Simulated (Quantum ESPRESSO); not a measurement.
# CdS (Greenockite): the gap against the share of exact exchange

How does the gap of CdS (Greenockite) depend on the share of exact exchange in a hybrid functional?

Method: DFT PBE, scalar-relativistic, plane waves, PseudoDojo norm-conserving pseudopotentials, table sr-pbe-0.4.1-standard, in the first sound run; inputs show where later runs differ, in Quantum ESPRESSO 7.5.

The database entry behind the starting cell differs from later determinations by our own check (about 0.35 % long), so it need not match the best structure at ambient conditions.

## 1. The structure

It takes space group P6_3mc (No. 186, hexagonal). Conventional cell: a = 4.150 Å, b = 4.150 Å, c = 6.737 Å, α = 90.00°, β = 90.00°, γ = 120.00°. Nearest to Cd lie 4 S at 2.53 to 2.54 Å. S has 4 Cd at 2.53 to 2.54 Å nearest. Farther neighbours and most contacts between anions are not listed.

## 2. Ground state

The semilocal ground state, on a finer mesh, as the point of departure.

Input file scf.in:

```
&CONTROL
  calculation = 'scf'
  prefix      = 'x'
  outdir      = './tmp'
  pseudo_dir  = './pseudo'
  tprnfor     = .true.
  tstress     = .true.
/
&SYSTEM
  ibrav       = 0
  nat         = 4
  ntyp        = 2
  ecutwfc     = 102.0
  occupations = 'fixed'
  nbnd        = 28
/
&ELECTRONS
  conv_thr         = 1.0d-12
  mixing_beta      = 0.7
  electron_maxstep = 100
/
ATOMIC_SPECIES
 Cd    112.4140  Cd.upf
 S      32.0600  S.upf
CELL_PARAMETERS angstrom
     4.150000000    0.000000000    0.000000000
    -2.075000000    3.594005000    0.000000000
     0.000000000    0.000000000    6.737000000
ATOMIC_POSITIONS crystal
 Cd     0.333333000   0.666667000   0.000000000
 Cd     0.666667000   0.333333000   0.500000000
 S      0.333333000   0.666667000   0.375000000
 S      0.666667000   0.333333000   0.875000000
K_POINTS automatic
 9 9 4 0 0 0
```

The run is started by

```
$ OMP_NUM_THREADS=1 mpirun -n 4 pw.x -nk 4 -in scf.in > scf.out
```

The log of the run:

```text
Program PWSCF v.7.5

     This program is part of the open-source Quantum ESPRESSO suite
     for quantum simulation of materials; please cite
         "P. Giannozzi et al., J. Phys.:Condens. Matter 21 395502 (2009);
         "P. Giannozzi et al., J. Phys.:Condens. Matter 29 465901 (2017);
         "P. Giannozzi et al., J. Chem. Phys. 152 154105 (2020);
     in publications or presentations arising from this work. More details at

     Message from routine setup:
     using ibrav=0 with symmetry is DISCOURAGED, use correct ibrav instead

     G-vector sticks info
     --------------------
     sticks:   dense  smooth     PW     G-vecs:    dense   smooth      PW
     Sum        1735    1735    499                94419    94419   13981

     Using Slab Decomposition

     bravais-lattice index     =            0
     lattice parameter (alat)  =       7.8424  a.u.
     unit-cell volume          =     678.0940 (a.u.)^3
     number of atoms/cell      =            4
     number of atomic types    =            2
     number of electrons       =        52.00
     number of Kohn-Sham states=           28
     kinetic-energy cutoff     =     102.0000  Ry
     charge density cutoff     =     408.0000  Ry
     scf convergence threshold =      1.0E-12
     mixing beta               =       0.7000
     number of iterations used =            8  plain     mixing
     Exchange-correlation= PBE
                           (   1   4   3   4   0   0   0)

     celldm(1)=   7.842363  celldm(2)=   0.000000  celldm(3)=   0.000000
     celldm(4)=   0.000000  celldm(5)=   0.000000  celldm(6)=   0.000000

     crystal axes: (cart. coord. in units of alat)
               a(1) = (   1.000000   0.000000   0.000000 )
               a(2) = (  -0.500000   0.866025   0.000000 )
               a(3) = (   0.000000   0.000000   1.623373 )

     reciprocal axes: (cart. coord. in units 2 pi/alat)
               b(1) = (  1.000000  0.577350 -0.000000 )
               b(2) = (  0.000000  1.154701  0.000000 )
               b(3) = (  0.000000 -0.000000  0.616001 )

     PseudoPot. # 1 for Cd read from file:
     ./pseudo/Cd.upf
     Pseudo is Norm-conserving + core correction, Zval = 20.0
     Using radial grid of 1368 points,  6 beta functions with:
                l(1) =   0
                l(2) =   0
                l(3) =   1
                l(4) =   1
                l(5) =   2
                l(6) =   2

     PseudoPot. # 2 for S  read from file:
     ./pseudo/S.upf
     Pseudo is Norm-conserving + core correction, Zval =  6.0
     Using radial grid of 1146 points,  6 beta functions with:
                l(1) =   0
                l(2) =   0
                l(3) =   1
                l(4) =   1
                l(5) =   2
                l(6) =   2

     atomic species   valence    mass     pseudopotential
     Cd               20.00   112.41400     Cd( 1.00)
     S                 6.00    32.06000     S ( 1.00)

     12 Sym. Ops. (no inversion) found ( 6 have fractional translation)

   Cartesian axes

     site n.     atom                  positions (alat units)
         1        Cd     tau(   1) = (  -0.0000005   0.5773505   0.0000000  )
         2        Cd     tau(   2) = (   0.5000005   0.2886748   0.8116867  )
         3        S      tau(   3) = (  -0.0000005   0.5773505   0.6087651  )
         4        S      tau(   4) = (   0.5000005   0.2886748   1.4204518  )

     number of k points=    36
                       cart. coord. in units 2pi/alat
        k(    1) = (   0.0000000   0.0000000   0.0000000), wk =   0.0061728
        k(    2) = (   0.0000000   0.0000000   0.1540003), wk =   0.0123457
        k(    3) = (   0.0000000   0.0000000  -0.3080006), wk =   0.0061728
        k(    4) = (   0.0000000   0.1283001   0.0000000), wk =   0.0370370
        k(    5) = (   0.0000000   0.1283001   0.1540003), wk =   0.0740741
        k(    6) = (   0.0000000   0.1283001  -0.3080006), wk =   0.0370370
        k(    7) = (   0.0000000   0.2566002   0.0000000), wk =   0.0370370
        k(    8) = (   0.0000000   0.2566002   0.1540003), wk =   0.0740741
        k(    9) = (   0.0000000   0.2566002  -0.3080006), wk =   0.0370370
        k(   10) = (   0.0000000   0.3849002   0.0000000), wk =   0.0370370
        k(   11) = (   0.0000000   0.3849002   0.1540003), wk =   0.0740741
        k(   12) = (   0.0000000   0.3849002  -0.3080006), wk =   0.0370370
        k(   13) = (   0.0000000   0.5132003   0.0000000), wk =   0.0370370
        k(   14) = (   0.0000000   0.5132003   0.1540003), wk =   0.0740741
        k(   15) = (   0.0000000   0.5132003  -0.3080006), wk =   0.0370370
        k(   16) = (   0.1111111   0.1924501   0.0000000), wk =   0.0370370
[...]
k(   29) = (   0.2222222   0.3849002   0.1540003), wk =   0.0740741
        k(   30) = (   0.2222222   0.3849002  -0.3080006), wk =   0.0370370
        k(   31) = (   0.2222222   0.5132003   0.0000000), wk =   0.0740741
        k(   32) = (   0.2222222   0.5132003   0.1540003), wk =   0.1481481
        k(   33) = (   0.2222222   0.5132003  -0.3080006), wk =   0.0740741
        k(   34) = (   0.3333333   0.5773503   0.0000000), wk =   0.0123457
        k(   35) = (   0.3333333   0.5773503   0.1540003), wk =   0.0246914
        k(   36) = (   0.3333333   0.5773503  -0.3080006), wk =   0.0123457

     Dense  grid:    94419 G-vectors     FFT dimensions: (  54,  54,  90)

     Initial potential from superposition of free atoms

     starting charge      51.9994, renormalised to      52.0000
     Starting wfcs are   28 randomized atomic wfcs

     per-process dynamical memory:   108.7 Mb

     Self-consistent Calculation

     iteration #  1     ecut=   102.00 Ry     beta= 0.70
     Davidson diagonalization with overlap
     ethr =  1.00E-02,  avg # of iterations =  4.1

     Threshold (ethr) on eigenvalues was too large:
     Diagonalizing with lowered threshold

     Davidson diagonalization with overlap
     ethr =  5.01E-04,  avg # of iterations =  3.5

     total energy              =    -745.56324861 Ry
     estimated scf accuracy    <       0.25856786 Ry

     iteration #  2     ecut=   102.00 Ry     beta= 0.70
     Davidson diagonalization with overlap
     ethr =  4.97E-04,  avg # of iterations =  2.6

     total energy              =    -745.64330102 Ry
     estimated scf accuracy    <       0.13678214 Ry

     iteration #  3     ecut=   102.00 Ry     beta= 0.70
     Davidson diagonalization with overlap
     ethr =  2.63E-04,  avg # of iterations =  2.0

     total energy              =    -745.67022916 Ry
     estimated scf accuracy    <       0.00147778 Ry

[...]
ethr =  1.71E-10,  avg # of iterations =  2.6

     total energy              =    -745.67080501 Ry
     estimated scf accuracy    <          5.4E-09 Ry

     iteration #  9     ecut=   102.00 Ry     beta= 0.70
     Davidson diagonalization with overlap
     ethr =  1.04E-11,  avg # of iterations =  3.4

     total energy              =    -745.67080501 Ry
     estimated scf accuracy    <          2.0E-10 Ry

     iteration # 10     ecut=   102.00 Ry     beta= 0.70
     Davidson diagonalization with overlap
     ethr =  3.94E-13,  avg # of iterations =  3.9

     total energy              =    -745.67080501 Ry
     estimated scf accuracy    <          3.9E-11 Ry

     iteration # 11     ecut=   102.00 Ry     beta= 0.70
     Davidson diagonalization with overlap
     ethr =  1.00E-13,  avg # of iterations =  2.2

     End of self-consistent calculation

          k = 0.0000 0.0000 0.0000 ( 11765 PWs)   bands (ev):

   -94.5261 -94.5260 -55.5906 -55.5906 -55.5905 -55.5905 -55.5902 -55.5896
    -5.4911  -5.0647  -0.8650  -0.8431  -0.8431  -0.7577  -0.7576  -0.4455
    -0.4455  -0.3562  -0.3562  -0.0215   2.4761   6.0459   6.0459   6.7579
     6.8003   6.8004   7.9966   9.5931

          k = 0.0000 0.0000 0.1540 ( 11855 PWs)   bands (ev):

   -94.5261 -94.5261 -55.5906 -55.5906 -55.5905 -55.5905 -55.5901 -55.5897
    -5.4272  -5.1247  -0.8340  -0.8339  -0.8192  -0.7736  -0.7736  -0.4295
    -0.4295  -0.3663  -0.3663  -0.2858   3.0809   5.7684   6.1500   6.1501
     6.6829   6.6830   8.8811   9.6659

          k = 0.0000 0.0000-0.3080 ( 11860 PWs)   bands (ev):

   -94.5261 -94.5261 -55.5906 -55.5906 -55.5905 -55.5905 -55.5899 -55.5899
    -5.2740  -5.2739  -0.8072  -0.8072  -0.8072  -0.8071  -0.6398  -0.6398
    -0.3950  -0.3950  -0.3950  -0.3950   4.3546   4.3546   6.4098   6.4099
     6.4099   6.4099   9.6427   9.6427

          k = 0.0000 0.1283 0.0000 ( 11790 PWs)   bands (ev):

   -94.5261 -94.5260 -55.5906 -55.5906 -55.5905 -55.5905 -55.5902 -55.5896
    -5.4483  -5.0461  -0.8496  -0.8261  -0.8125  -0.7384  -0.7333  -0.4547
    -0.4454  -0.3745  -0.3524   0.0081   2.5599   5.5582   5.8967   6.1129
     6.6695   6.7166   8.6639  10.0586

          k = 0.0000 0.1283 0.1540 ( 11814 PWs)   bands (ev):

   -94.5261 -94.5260 -55.5906 -55.5906 -55.5906 -55.5905 -55.5901 -55.5897
    -5.3874  -5.1021  -0.8232  -0.8154  -0.7877  -0.7530  -0.7500  -0.4361
    -0.4295  -0.4060  -0.3637  -0.2239   3.1287   5.4806   5.7103   6.0088
     6.4557   6.5874   9.2804  10.1254

          k = 0.0000 0.1283-0.3080 ( 11830 PWs)   bands (ev):

   -94.5261 -94.5260 -55.5906 -55.5906 -55.5906 -55.5905 -55.5899 -55.5899
[...]
6.2896   6.2896  10.0535  10.0536

          k = 0.0000 0.2566 0.0000 ( 11798 PWs)   bands (ev):

[...]
6.4020   6.5001   9.5716  10.7290

          k = 0.0000 0.2566 0.1540 ( 11806 PWs)   bands (ev):

[...]
6.2184   6.3480   9.8653  10.8026

          k = 0.0000 0.2566-0.3080 ( 11800 PWs)   bands (ev):

[...]
6.0024   6.0024  10.5832  10.5832

          k = 0.0000 0.3849 0.0000 ( 11780 PWs)   bands (ev):

[...]
5.9879   6.2550  10.2192  10.8041

          k = 0.0000 0.3849 0.1540 ( 11792 PWs)   bands (ev):

[...]
5.9884   6.0841  10.0990  10.9005

          k = 0.0000 0.3849-0.3080 ( 11776 PWs)   bands (ev):

[...]
5.6990   5.6990  10.5054  10.5055

          k = 0.0000 0.5132 0.0000 ( 11814 PWs)   bands (ev):

[...]
5.5928   6.0976  10.4798  10.7045

          k = 0.0000 0.5132 0.1540 ( 11786 PWs)   bands (ev):

[...]
5.7505   5.9169  10.1232  10.7438

          k = 0.0000 0.5132-0.3080 ( 11752 PWs)   bands (ev):

[...]
5.5108   5.5109  10.3113  10.3114

          k = 0.1111 0.1925 0.0000 ( 11829 PWs)   bands (ev):

[...]
6.4976   6.5065   9.3751  10.6779

          k = 0.1111 0.1925 0.1540 ( 11810 PWs)   bands (ev):

[...]
k = 0.1111 0.1925-0.3080 ( 11808 PWs)   bands (ev):

[...]
k = 0.1111 0.3208 0.0000 ( 11789 PWs)   bands (ev):

[...]
k = 0.1111 0.3208 0.1540 ( 11803 PWs)   bands (ev):

[...]
k = 0.1111 0.3208-0.3080 ( 11810 PWs)   bands (ev):

[...]
k = 0.1111 0.4491 0.0000 ( 11809 PWs)   bands (ev):

[...]
k = 0.1111 0.4491 0.1540 ( 11786 PWs)   bands (ev):

[...]
k = 0.1111 0.4491-0.3080 ( 11782 PWs)   bands (ev):

[...]
k = 0.1111 0.5774 0.0000 ( 11812 PWs)   bands (ev):

[...]
k = 0.1111 0.5774 0.1540 ( 11796 PWs)   bands (ev):

[...]
k = 0.1111 0.5774-0.3080 ( 11758 PWs)   bands (ev):

[...]
k = 0.2222 0.3849 0.0000 ( 11793 PWs)   bands (ev):

[...]
k = 0.2222 0.3849 0.1540 ( 11809 PWs)   bands (ev):

[...]
5.5304   5.9173  10.7674  11.5608

          k = 0.2222 0.3849-0.3080 ( 11790 PWs)   bands (ev):

[...]
5.5964   5.5965  11.0289  11.0290

          k = 0.2222 0.5132 0.0000 ( 11787 PWs)   bands (ev):

[...]
5.3714   5.4595  11.3531  11.6540

          k = 0.2222 0.5132 0.1540 ( 11779 PWs)   bands (ev):

[...]
5.2133   5.6496  11.0215  11.6264

          k = 0.2222 0.5132-0.3080 ( 11782 PWs)   bands (ev):

[...]
5.6644   5.6644  11.0274  11.0274

          k = 0.3333 0.5774 0.0000 ( 11790 PWs)   bands (ev):

[...]
-4.9826  -4.9825  -0.7877  -0.6202  -0.6202  -0.5462  -0.4567  -0.4567
    -0.4274  -0.3704   0.1118   0.1118   3.1712   3.1712   3.7653   4.9765
     4.9766   5.2129  11.4588  11.8703

          k = 0.3333 0.5774 0.1540 ( 11754 PWs)   bands (ev):

   -94.5261 -94.5260 -55.5909 -55.5909 -55.5909 -55.5908 -55.5899 -55.5898
    -4.9772  -4.9771  -0.7483  -0.6492  -0.6492  -0.5685  -0.4464  -0.4464
    -0.4292  -0.3991   0.1205   0.1205   2.9858   2.9858   3.9524   4.9630
     5.3468   5.3468  11.5684  11.5685

          k = 0.3333 0.5774-0.3080 ( 11790 PWs)   bands (ev):

   -94.5261 -94.5260 -55.5909 -55.5909 -55.5908 -55.5908 -55.5898 -55.5898
    -4.9717  -4.9716  -0.6753  -0.6753  -0.6520  -0.6520  -0.4390  -0.4390
    -0.4272  -0.4271   0.1291   0.1291   2.8412   2.8413   4.4284   4.4284
     5.7001   5.7002  11.1899  11.1899

     highest occupied, lowest unoccupied level (ev):     6.8004    7.9966

!    total energy              =    -745.67080501 Ry
     estimated scf accuracy    <          6.1E-14 Ry

     The total energy is the sum of the following terms:
     one-electron contribution =    -502.57030189 Ry
     hartree contribution      =     262.17578221 Ry
     xc contribution           =    -109.67773755 Ry
     ewald contribution        =    -395.59854778 Ry

     convergence has been achieved in  11 iterations

     Forces acting on atoms (cartesian axes, Ry/au):

     atom    1 type  1   force =     0.00000000    0.00000000   -0.00265965
     atom    2 type  1   force =     0.00000000    0.00000000   -0.00265965
     atom    3 type  2   force =    -0.00000000   -0.00000000    0.00265965
     atom    4 type  2   force =     0.00000000    0.00000000    0.00265965

     Total force =     0.005319     Total SCF correction =     0.000000

     Computing stress (Cartesian axis) and pressure

          total   stress  (Ry/bohr**3)                   (kbar)     P=       21.07
   0.00012869   0.00000000  -0.00000000           18.93        0.00       -0.00
   0.00000000   0.00012869  -0.00000000            0.00       18.93       -0.00
  -0.00000000  -0.00000000   0.00017238           -0.00       -0.00       25.36

     Writing all to output data dir ./tmp/x.save/ :
     XML data file, charge density, pseudopotentials, collected wavefunctions

   JOB DONE.
```

It took 46 s on 4 MPI ranks of Intel Xeon Platinum 8559C (Emerald Rapids), shared host; peak memory 0.2 GiB.

Numbers from this step:

```yaml
free_energy: -10145.3681 eV
energy_per_atom: -2536.3420 eV
volume_per_atom: 25.12 Å³
pressure: 2.107 GPa
gap_on_the_ground_state_mesh: 1.196 eV
```

Force by atom:

| atom | x (eV/Å) | y (eV/Å) | z (eV/Å) | size |
| --- | --- | --- | --- | --- |
| Cd1 | 0.0000 | 0.0000 | -0.0684 | 0.0684 |
| Cd2 | 0.0000 | 0.0000 | -0.0684 | 0.0684 |
| S3 | 0.0000 | 0.0000 | 0.0684 | 0.0684 |
| S4 | 0.0000 | 0.0000 | 0.0684 | 0.0684 |

At this level the gap is 1.20 eV on the k-mesh of the self-consistent run, which can miss the band edges.

(Part 1 of 3 ends here.)

[Launcher and loader lines and one remark on files are left out of these logs.]

[Logs are printed without paths, hosts, clocks, repeated set-up lines and the standing remarks that a program may print on its own settings, such as how far it seeks lower states.]

[Hosts, paths, dates, database ids (printed as entryN), source tags and the programs' standing remarks are cut or masked in the printed files.]
